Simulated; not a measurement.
## Collinear magnetic orders of CoC4N6

Symmetry: Pnnm, No. 58, orthorhombic system. Conventional cell: a = 5.975 Å, b = 7.043 Å, c = 7.404 Å, α = 90.00°, β = 90.00°, γ = 90.00°. Nearest to Co lie 6 N at 2.09 to 2.15 Å. C has 2 N at 1.16 to 1.32 Å nearest. Nearest to N lie 1 C at 1.16 Å and 1 Co at 2.09 Å. Nearest to N lie 2 C at 1.32 Å and 1 Co at 2.15 Å. Farther neighbours and most contacts between anions are not listed.

| Property | Result |
| --- | --- |
| method | PBEsol with U = 3.5 eV on Co d; plane-wave spin-polarised DFT, collinear, default PAW files, self-consistent single point (and 2 further levels or steps) |
| program | unnamed code |
| settings of one run | cutoff 420 eV, 6×6×4 k-mesh, Fermi-Dirac occupations, smearing width 0.05 eV, start orbitals atoms, PAW set soft 2 |
| cost | 3 runs, 5.6 min in all on 16 threads of Arm Neoverse V1, shared host (the runs of this entry) |
| notes | In doubt: couplings from runs with rigid moments are approximate, which bears on exchange couplings and what follows from them. The run is spin-polarised, with a total moment of 6.00 μB a cell. Functional: PBEsol with U = 3.5 eV on Co d. The cell is a database entry; whether it is the phase that this substance takes at low temperature was not checked, so the results belong to this structure alone. |
| lowest state found | ferromagnetic (initial ferro ++) |
| largest site moment in that state | 2.56 μB |
| net moment a cell in that state | 6 μB |
| next state | antiferromagnetic, 4.08 meV a magnetic atom higher |

Of the runs that finished, the ferromagnetic state from the start «ferro ++» lies lowest, with moments up to 2.56 μB, 4.1 meV a magnetic atom below the next, an antiferromagnetic state. The moments on Co change by no more than 1 % between the orders, so they keep their size.

[Hosts, paths, dates, database ids (printed as entryN), source tags and the programs' standing remarks are cut or masked in the printed files.]

[Where a cell is said to come from a database of computed structures, the database is the Materials Project.]
